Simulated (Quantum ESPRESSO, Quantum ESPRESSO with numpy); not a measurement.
**Band extrema and thermoelectric coefficients of CaS (Oldhamite)**

How do electrons and holes move in CaS (Oldhamite)? Find the band edges, their curvature and the transport coefficients against doping.

Main program and level: Quantum ESPRESSO 7.5; DFT PBE, scalar-relativistic, plane waves, GBRV ultrasoft pseudopotentials.

Report form: the programs' logs are mostly left out.

The database entry behind the starting cell differs from later determinations by our own check (0.1 to 0.3 % short, probably kX units), so it need not match the best structure at ambient conditions.

## Step 1: Starting point

It takes space group Fm-3m (No. 225, cubic). Conventional cell: a = 5.686 Å, b = 5.686 Å, c = 5.686 Å, α = 90.00°, β = 90.00°, γ = 90.00°. Nearest to Ca lie 6 S at 2.84 Å. Nearest to S lie 6 Ca at 2.84 Å. Farther neighbours and most contacts between anions are not listed.

## Step 2: A first look on a coarse mesh

A coarse mesh with broad smearing shows cheaply whether there is a gap and how far the cell is from rest. The later settings follow from it.

The input, probe.in:

```
&CONTROL
  calculation = 'scf'
  prefix      = 'x'
  outdir      = './tmp'
  pseudo_dir  = './pseudo'
  tprnfor     = .true.
  tstress     = .true.
  verbosity   = 'high'
/
&SYSTEM
  ibrav       = 0
  nat         = 2
  ntyp        = 2
  ecutwfc     = 40.0
  ecutrho     = 240.0
  occupations = 'smearing'
  smearing    = 'gaussian'
  degauss     = 0.01
/
&ELECTRONS
  conv_thr         = 1.0d-07
  mixing_beta      = 0.7
  electron_maxstep = 100
/
ATOMIC_SPECIES
 Ca     40.0780  Ca.upf
 S      32.0600  S.upf
CELL_PARAMETERS angstrom
     0.000000000    2.843000000    2.843000000
     2.843000000    0.000000000    2.843000000
     2.843000000    2.843000000    0.000000000
ATOMIC_POSITIONS crystal
 Ca     0.000000000   0.000000000   0.000000000
 S      0.500000000   0.500000000   0.500000000
K_POINTS automatic
 6 6 6 0 0 0
```

On the command line:

```
$ OMP_NUM_THREADS=1 mpirun -n 4 pw.x -nk 4 -in probe.in > probe.out
```

Elapsed: 3 s, on 4 MPI ranks of Intel Xeon Platinum 8488C (Sapphire Rapids), shared host; peak memory 0.08 GiB.

This step gave:

```yaml
free_energy: -1351.6147 eV
energy_per_atom: -675.8074 eV
volume_per_atom: 22.98 Å³
pressure: 0.7480 GPa
gap_on_the_ground_state_mesh: 2.354 eV
```

The cell starts near rest (0.7 GPa), and the mesh shows a gap of 2.35 eV.

## Step 3: Ground state

The self-consistent density of the unstrained cell, on which its band runs build.

scf.in, as its differences from probe.in of step 2:

```diff
@@ -7,3 +7,2 @@
   tstress     = .true.
-  verbosity   = 'high'
 /
@@ -15,8 +14,7 @@
   ecutrho     = 240.0
-  occupations = 'smearing'
-  smearing    = 'gaussian'
-  degauss     = 0.01
+  occupations = 'fixed'
+  nbnd        = 10
 /
 &ELECTRONS
-  conv_thr         = 1.0d-07
+  conv_thr         = 1.0d-12
   mixing_beta      = 0.7
@@ -35,2 +33,2 @@
 K_POINTS automatic
- 6 6 6 0 0 0
+ 8 8 8 0 0 0
```

On the command line:

```
$ OMP_NUM_THREADS=1 mpirun -n 4 pw.x -nk 4 -in scf.in > scf.out
```

Elapsed: 4.7 s, on 4 MPI ranks; peak memory 0.08 GiB; 18 s of CPU time.

This step gave:

- free energy: -1351.6152 eV
- energy per atom: -675.8076 eV
- pressure: 0.743 GPa
- gap on the ground-state mesh: 2.355 eV

At this level the gap is 2.35 eV on the k-mesh of the self-consistent run, which can miss the band edges.

## Step 4: Band mesh and path

Transport needs the bands over the whole zone. They are solved at fixed density on 20×20×20 points, with empty bands.

The input, nscf.in:

```
&CONTROL
  verbosity = 'high'
  calculation = 'nscf'
  prefix      = 'x'
  outdir      = './tmp'
  pseudo_dir  = './pseudo'
/
&SYSTEM
  nbnd = 16
  ibrav       = 0
  nat         = 2
  ntyp        = 2
  ecutwfc     = 40.0
  ecutrho     = 240.0
  occupations = 'fixed'
/
&ELECTRONS
  diago_full_acc = .true.
  diago_thr_init = 1.0d-9
  conv_thr         = 1.0d-12
  mixing_beta      = 0.7
  electron_maxstep = 100
/
ATOMIC_SPECIES
 Ca     40.0780  Ca.upf
 S      32.0600  S.upf
CELL_PARAMETERS angstrom
     0.000000000    2.843000000    2.843000000
     2.843000000    0.000000000    2.843000000
     2.843000000    2.843000000    0.000000000
ATOMIC_POSITIONS crystal
 Ca     0.000000000   0.000000000   0.000000000
 S      0.500000000   0.500000000   0.500000000
K_POINTS automatic
 20 20 20 0 0 0
```

On the command line:

```
$ OMP_NUM_THREADS=1 mpirun -n 4 pw.x -nk 4 -in nscf.in > nscf.out
```

It took 11 s on 4 MPI ranks; peak memory 0.08 GiB; 43 s of CPU time.

This step gave:

* gap on the band mesh: 2.355 eV

## Step 5: Bands along a path

The levels are followed along a path through the zone.

A path through the symmetry points, for the eye.

bands.in, as its differences from nscf.in of step 4:

```diff
@@ -2,3 +2,3 @@
   verbosity = 'high'
-  calculation = 'nscf'
+  calculation = 'bands'
   prefix      = 'x'
@@ -33,3 +33,12 @@
  S      0.500000000   0.500000000   0.500000000
-K_POINTS automatic
- 20 20 20 0 0 0
+K_POINTS crystal
+ 50
+   0.000000000  0.000000000  0.000000000 1
+   0.062500000  0.000000000  0.062500000 1
+   0.125000000  0.000000000  0.125000000 1
+   0.187500000  0.000000000  0.187500000 1
+   0.250000000  0.000000000  0.250000000 1
+   0.312500000  0.000000000  0.312500000 1
+   0.375000000  0.000000000  0.375000000 1
+   0.437500000  0.000000000  0.437500000 1
+      [... 42 more points cut here ...]
```

On the command line:

```
$ OMP_NUM_THREADS=1 mpirun -n 4 pw.x -nk 4 -in bands.in > bands.out
```

Elapsed: 3.5 s, on 4 MPI ranks; peak memory 0.08 GiB; 13 s of CPU time.

The electronic bands at the labelled points (eV, zero at the Fermi or highest occupied level of the dense run; v1 is the highest filled band, c1 the lowest empty one):

| point | v3 | v2 | v1 | c1 | c2 | c3 | c4 |
| --- | --- | --- | --- | --- | --- | --- | --- |
| Γ | 0.00 | 0.00 | 0.00 | 4.17 | 4.17 | 4.17 | 4.18 |
| halfway | -1.97 | -0.53 | -0.53 | 3.11 | 5.16 | 5.21 | 5.91 |
| X | -2.28 | -0.81 | -0.81 | 2.35 | 5.61 | 6.04 | 6.79 |
| halfway | -2.22 | -1.19 | -0.88 | 2.77 | 5.87 | 6.41 | 6.68 |
| U | -2.04 | -1.87 | -1.02 | 3.68 | 6.32 | 6.44 | 6.44 |
| jump to K | -2.04 | -1.87 | -1.02 | 3.68 | 6.32 | 6.44 | 6.44 |
| halfway | -2.10 | -0.90 | -0.89 | 4.63 | 4.96 | 5.26 | 5.84 |
| Γ | 0.00 | 0.00 | 0.00 | 4.17 | 4.17 | 4.17 | 4.18 |
| halfway | -1.83 | -0.67 | -0.67 | 4.29 | 4.98 | 4.98 | 6.19 |
| L | -3.10 | -1.16 | -1.16 | 5.22 | 6.08 | 6.21 | 6.21 |
| halfway | -2.64 | -1.50 | -1.17 | 4.99 | 5.31 | 6.45 | 6.77 |
| W | -1.79 | -1.79 | -1.55 | 4.83 | 4.83 | 6.01 | 6.44 |
| halfway | -2.16 | -1.21 | -1.20 | 3.16 | 5.83 | 6.33 | 6.61 |
| X | -2.28 | -0.81 | -0.81 | 2.35 | 5.61 | 6.04 | 6.79 |

The path shows an indirect gap of 2.35 eV (valence top at Γ, conduction bottom at X). The least direct gap is 3.16 eV.

## Step 6: Effective masses

Central differences along 13 directions give the curvature at each extremum. Two step lengths are used, which the caption names.

bands.in, as its differences from that of step 5:

```diff
@@ -34,11 +34,11 @@
 K_POINTS crystal
- 50
-   0.000000000  0.000000000  0.000000000 1
-   0.062500000  0.000000000  0.062500000 1
-   0.125000000  0.000000000  0.125000000 1
-   0.187500000  0.000000000  0.187500000 1
-   0.250000000  0.000000000  0.250000000 1
-   0.312500000  0.000000000  0.312500000 1
-   0.375000000  0.000000000  0.375000000 1
-   0.437500000  0.000000000  0.437500000 1
-      [... 42 more points cut here ...]
+ 106
+   0.000000000 -0.500000000 -0.500000000 1
+   0.000000000 -0.481900900 -0.481900900 1
+   0.018099100 -0.500000000 -0.481900900 1
+   0.018099100 -0.481900900 -0.500000000 1
+   0.012797996 -0.487202004 -0.474404007 1
+  -0.012797996 -0.487202004 -0.500000000 1
+   0.012797996 -0.474404007 -0.487202004 1
+  -0.012797996 -0.500000000 -0.487202004 1
+      [... 98 more points cut here ...]
```

It took 5.9 s on 4 MPI ranks; peak memory 0.08 GiB; 23 s of CPU time.

Numbers from this step:

```
gap                             : 2.355 eV
least direct gap at the extrema : 3.164 eV
```

Principal masses from central differences at 0.008 and 0.03 1/Å; none where several bands meet, where no mass tensor could be fitted or where the gap at the point is too small for a parabola; 0.04 and 0.08 1/Å away from Γ, extrapolated to zero step, since the plane-wave count jumps with k. Band extrema:

| band | point | k1 | k2 | k3 | valleys in the zone | degeneracy | E - E_VBM (eV) | direct gap there (eV) | m1 (m_e) | m2 (m_e) | m3 (m_e) | DOS mass of one valley (m_e) | conductivity mass (m_e) | non-parabolicity (1/eV) |
| --- | --- | --- | --- | --- | --- | --- | --- | --- | --- | --- | --- | --- | --- | --- |
| conduction | X | 0 | -0.5 | -0.5 | 3 | 1 | 2.355 | 3.164 | 0.311 | 0.311 | 1.42 | 0.516 | 0.42 | - |
| valence | Γ | 0 | 0 | 0 | 1 | 3 | 0 | 4.166 | - | - | - | - | - | - |

Cartesian directions of the cell. Directional masses, by row:

| band | point | branch from the edge | offset from the edge (eV) | m along 100 (m_e) | m along 010 (m_e) | m along 001 (m_e) | m along 110 (m_e) | m along 101 (m_e) | m along 011 (m_e) | m along 111 (m_e) |
| --- | --- | --- | --- | --- | --- | --- | --- | --- | --- | --- |
| conduction | X | 1 | 0 | 1.42 | 0.311 | 0.311 | 0.51 | 0.51 | 0.311 | 0.42 |
| valence | Γ | 1 | 0 | 1.21 | 1.21 | 1.21 | 1.21 | 1.21 | 1.21 | 0.853 |
| valence | Γ | 2 | 0 | 1.21 | 1.21 | 1.21 | 0.744 | 0.744 | 0.744 | 0.853 |
| valence | Γ | 3 | 0 | 0.227 | 0.227 | 0.227 | 0.258 | 0.258 | 0.258 | 0.269 |

Band alignment, in eV, zero at the valence-band maximum:

|  | energy (eV) |
| --- | --- |
| conduction X | 2.35 |
| valence Γ | 0.00 |
| valence Γ | 0.00 |
| valence Γ | 0.00 |

The refined gap is 2.355 eV, within a few meV of the value on the ground-state mesh. The valence top is threefold here, which spin–orbit coupling would split.

## Step 7: Boltzmann transport at constant relaxation time

Boltzmann transport with one relaxation time: doping only moves the chemical potential, and τ drops out of the Seebeck and Hall coefficients.

This step: DFT PBE, scalar-relativistic, plane waves, GBRV ultrasoft pseudopotentials (Quantum ESPRESSO with numpy post-processing).

This step gave:

* hole density-of-states mass at 300 K: 1.69 m_e, all valleys
* electron density-of-states mass at 300 K: 1.08 m_e, all valleys; rough where light
* gap used: 2.355 eV

Rigid bands, constant relaxation time; rows that the mesh does not resolve are left out; x, y and z agree. Transport, by row, the first 40 of 48 rows:

| T (K) | doping (cm^-3, + holes) | mu - E_VBM (eV) | S x (uV/K) | sigma/tau x (1/(Ω m s)) | kappa_e/tau x (W/(m K s)) | S² sigma/tau x (W/(m K² s)) | R_H, B along z (cm³/C) | Lorenz number (1e-8 V²/K²) | conductivity mass (m_e) | minority/majority carriers | mean S with tau ~ 1/DOS (uV/K) |
| --- | --- | --- | --- | --- | --- | --- | --- | --- | --- | --- | --- |
| 300 | -1.00e21 | 2.673 | -33 | 5.88e19 | 4.20e14 | 6.39e10 | -0.0055 | 2.38 | 0.48 | 6.90e-47 | -19.2 |
| 300 | -3.00e20 | 2.498 | -71.4 | 1.87e19 | 1.26e14 | 9.55e10 | -0.0183 | 2.25 | 0.452 | 2.00e-43 | -47.9 |
| 300 | -1.00e20 | 2.417 | -131.5 | 6.38e18 | 3.94e13 | 1.10e11 | -0.0549 | 2.06 | 0.442 | 1.30e-41 | -97.6 |
| 300 | -3.00e19 | 2.366 | -218.7 | 1.93e18 | 1.12e13 | 9.25e10 | -0.183 | 1.93 | 0.437 | 3.30e-40 | -176.5 |
| 300 | -1.00e19 | 2.331 | -308 | 6.47e17 | 3.66e12 | 6.14e10 | -0.548 | 1.88 | 0.436 | 3.80e-39 | -262.2 |
| 300 | -3.00e18 | 2.298 | -409.7 | 1.94e17 | 1.09e12 | 3.26e10 | -1.83 | 1.87 | 0.435 | 4.60e-38 | -362.5 |
| 300 | -1.00e18 | 2.269 | -503.8 | 6.48e16 | 3.62e11 | 1.64e10 | -5.49 | 1.86 | 0.435 | 4.20e-37 | -456.1 |
| 300 | -1.00e17 | 2.209 | -701.9 | 6.48e15 | 3.61e10 | 3.19e9 | -54.9 | 1.86 | 0.435 | 4.30e-35 | -654.1 |
| 300 | 1.00e17 | 0.1631 | 762.6 | 3.25e15 | 1.80e10 | 1.89e9 | 80.5 | 1.85 | 0.868 | 4.30e-35 | 710 |
| 300 | 1.00e18 | 0.1035 | 564.3 | 3.24e16 | 1.80e11 | 1.03e10 | 8.05 | 1.85 | 0.868 | 4.30e-37 | 511.9 |
| 300 | 3.00e18 | 0.0747 | 469.9 | 9.73e16 | 5.41e11 | 2.15e10 | 2.68 | 1.85 | 0.869 | 4.70e-38 | 417.8 |
| 300 | 1.00e19 | 0.0425 | 367.2 | 3.24e17 | 1.81e12 | 4.37e10 | 0.805 | 1.86 | 0.87 | 4.00e-39 | 316 |
| 300 | 3.00e19 | 0.0111 | 275.5 | 9.69e17 | 5.47e12 | 7.35e10 | 0.268 | 1.88 | 0.873 | 4.00e-40 | 226.5 |
| 300 | 1.00e20 | -0.0304 | 181 | 3.20e18 | 1.87e13 | 1.05e11 | 0.0798 | 1.95 | 0.882 | 2.40e-41 | 137.7 |
| 300 | 3.00e20 | -0.0857 | 107.4 | 9.32e18 | 5.87e13 | 1.08e11 | 0.0265 | 2.1 | 0.907 | 9.40e-43 | 71.9 |
| 300 | 1.00e21 | -0.1931 | 53.4 | 2.83e19 | 1.96e14 | 8.05e10 | 0.00807 | 2.31 | 0.996 | 4.40e-45 | 26.7 |
| 600 | -1.00e21 | 2.666 | -65.1 | 5.82e19 | 7.90e14 | 2.46e11 | -0.00551 | 2.26 | 0.485 | 6.80e-24 | -39.2 |
| 600 | -3.00e20 | 2.483 | -128.4 | 1.84e19 | 2.27e14 | 3.04e11 | -0.0183 | 2.05 | 0.458 | 7.70e-22 | -92.7 |
| 600 | -1.00e20 | 2.386 | -207 | 6.26e18 | 7.21e13 | 2.68e11 | -0.0549 | 1.92 | 0.45 | 1.50e-20 | -165.1 |
| 600 | -3.00e19 | 2.309 | -304.3 | 1.89e18 | 2.11e13 | 1.75e11 | -0.183 | 1.86 | 0.447 | 2.20e-19 | -259 |
| 600 | -1.00e19 | 2.248 | -397 | 6.31e17 | 6.98e12 | 9.95e10 | -0.549 | 1.84 | 0.446 | 2.20e-18 | -350.5 |
| 600 | -3.00e18 | 2.185 | -500.1 | 1.90e17 | 2.09e12 | 4.74e10 | -1.83 | 1.84 | 0.446 | 2.50e-17 | -453.1 |
| 600 | -1.00e18 | 2.127 | -594.6 | 6.32e16 | 6.96e11 | 2.23e10 | -5.49 | 1.84 | 0.446 | 2.30e-16 | -547.4 |
| 600 | -1.00e17 | 2.008 | -792.9 | 6.32e15 | 6.96e10 | 3.97e9 | -54.9 | 1.83 | 0.446 | 2.30e-14 | -745.7 |
| 600 | 1.00e17 | 0.3839 | 855 | 3.05e15 | 3.32e10 | 2.23e9 | 80.5 | 1.81 | 0.923 | 2.30e-14 | 800.7 |
| 600 | 1.00e18 | 0.2647 | 656.6 | 3.05e16 | 3.32e11 | 1.32e10 | 8.05 | 1.81 | 0.923 | 2.30e-16 | 602.4 |
| 600 | 3.00e18 | 0.2077 | 562 | 9.15e16 | 9.95e11 | 2.89e10 | 2.68 | 1.81 | 0.924 | 2.50e-17 | 507.8 |
| 600 | 1.00e19 | 0.1448 | 458.6 | 3.05e17 | 3.32e12 | 6.41e10 | 0.805 | 1.82 | 0.924 | 2.20e-18 | 404.6 |
| 600 | 3.00e19 | 0.0859 | 365 | 9.12e17 | 9.99e12 | 1.22e11 | 0.268 | 1.82 | 0.927 | 2.40e-19 | 311.5 |
| 600 | 1.00e20 | 0.0168 | 264.7 | 3.02e18 | 3.36e13 | 2.11e11 | 0.0804 | 1.86 | 0.935 | 1.90e-20 | 212.7 |
| 600 | 3.00e20 | -0.0589 | 179.2 | 8.83e18 | 1.03e14 | 2.83e11 | 0.0268 | 1.94 | 0.958 | 1.40e-21 | 130.1 |
| 600 | 1.00e21 | -0.1789 | 102.2 | 2.72e19 | 3.47e14 | 2.84e11 | 0.00816 | 2.12 | 1.04 | 4.30e-23 | 57.7 |
| 900 | -1.00e21 | 2.654 | -94.5 | 5.74e19 | 1.11e15 | 5.12e11 | -0.00552 | 2.15 | 0.491 | 4.50e-16 | -60.4 |
| 900 | -3.00e20 | 2.457 | -170.8 | 1.81e19 | 3.19e14 | 5.28e11 | -0.0184 | 1.96 | 0.468 | 1.90e-14 | -129.1 |
| 900 | -1.00e20 | 2.339 | -256 | 6.12e18 | 1.03e14 | 4.01e11 | -0.055 | 1.87 | 0.461 | 2.60e-13 | -210.4 |
| 900 | -3.00e19 | 2.233 | -356.1 | 1.85e18 | 3.05e13 | 2.34e11 | -0.183 | 1.84 | 0.458 | 3.40e-12 | -308.7 |
| 900 | -1.00e19 | 2.145 | -449.7 | 6.16e17 | 1.01e13 | 1.25e11 | -0.55 | 1.83 | 0.457 | 3.20e-11 | -401.8 |
| 900 | -3.00e18 | 2.05 | -553.1 | 1.85e17 | 3.04e12 | 5.66e10 | -1.83 | 1.82 | 0.457 | 3.60e-10 | -504.9 |
| 900 | -1.00e18 | 1.965 | -647.6 | 6.17e16 | 1.01e12 | 2.59e10 | -5.5 | 1.82 | 0.457 | 3.30e-9 | -599.4 |
| 900 | -1.00e17 | 1.786 | -846 | 6.17e15 | 1.01e11 | 4.42e9 | -55 | 1.82 | 0.457 | 3.30e-7 | -797.8 |

Mean of the diagonal. Seebeck coefficient against p-type doping:

| p-type doping (cm^-3) | 300 K (μV/K) | 600 K (μV/K) | 900 K (μV/K) |
| --- | --- | --- | --- |
| 1.0e17 | 763 | 855 | 911 |
| 1.0e18 | 564 | 657 | 713 |
| 3.0e18 | 470 | 562 | 618 |
| 1.0e19 | 367 | 459 | 515 |
| 3.0e19 | 276 | 365 | 421 |
| 1.0e20 | 181 | 265 | 319 |
| 3.0e20 | 107 | 179 | 230 |
| 1.0e21 | 53.4 | 102 | 144 |

The density of states has structure finer than the step of the table below, so its rows give means over 0.2 eV, whole bins alone (the curve runs from -1.5 to 3.84 eV). Peaks (eV: height): -1.14: 11.8.

Density of states against energy, zero at the valence-band maximum; means over each step:

| energy (eV) | density of states (states/eV/cell) |
| --- | --- |
| -1.4 | 2.50 |
| -1.2 | 5.55 |
| -1.0 | 4.67 |
| -0.8 | 2.79 |
| -0.6 | 1.36 |
| -0.4 | 0.764 |
| -0.2 | 0.394 |
| 0.0 | 0.0761 |
| 0.2 | 0 |
| 0.4 | 0 |
| 0.6 | 0 |
| 0.8 | 0 |
| 1.0 | 0 |
| 1.2 | 0 |
| 1.4 | 0 |
| 1.6 | 0 |
| 1.8 | 0 |
| 2.0 | 0 |
| 2.2 | 0 |
| 2.4 | 0.0676 |
| 2.6 | 0.192 |
| 2.8 | 0.284 |
| 3.0 | 0.370 |
| 3.2 | 0.460 |
| 3.4 | 0.561 |
| 3.6 | 0.663 |

Settings: bands on 20×20×20 points, 1607 star functions (5 a point), sums on 120×120×120; no shift of the gap.

The thermal density-of-states mass of electrons, 1.1 mₑ, agrees with 1.1 mₑ from the curvature and the valley count.

## Step 8: Summary of results

```
gap                                                      : 2.355 eV, indirect
valence-band maximum                                     : Γ
conduction-band minimum                                  : X
electron masses (mₑ)                                     : 0.311, 0.311, 1.42
electron valleys                                         : 3
hole masses along [100], from the top branch down (mₑ)   : 1.21, 1.21, 0.227
hole masses along [111], from the top branch down (mₑ)   : 0.853, 0.853, 0.269
Seebeck coefficient at 300 K, n-type 1e19 cm⁻³ (x, y, z) : -308, -308, -308 µV/K
Seebeck coefficient at 300 K, p-type 1e19 cm⁻³ (x, y, z) : 367, 367, 367 µV/K
```

CaS (Oldhamite) has an indirect gap of 2.35 eV at this level, from Γ to X, with conductivity masses of 0.42 mₑ (from the curvature) for electrons and 0.87 mₑ (thermal average) for holes. The conduction valley is strongly anisotropic: its heaviest mass is 4.6 times its lightest. The valence top is 3-fold degenerate, so holes have several branches whose masses depend on direction. At 1e20 cm⁻³ and 300 K the power factor over τ is about equal for electrons and holes. Between 1e17 and 1e18 cm⁻³ the Seebeck coefficient of holes falls by 198 µV/K, the (k/e) ln 10 = 198 µV/K a decade of a non-degenerate gas. Semilocal functionals usually give gaps that are too small, and light masses that are too light along with them. Without spin–orbit coupling the valence top is threefold; the coupling would split off one band and change the heavy-hole masses.

[Launcher and loader lines and one remark on files are left out of these logs.]

[Logs are printed without paths, hosts, clocks, repeated set-up lines and the standing remarks that a program may print on its own settings, such as how far it seeks lower states.]

[Hosts, paths, dates, database ids (printed as entryN), source tags and the programs' standing remarks are cut or masked in the printed files.]
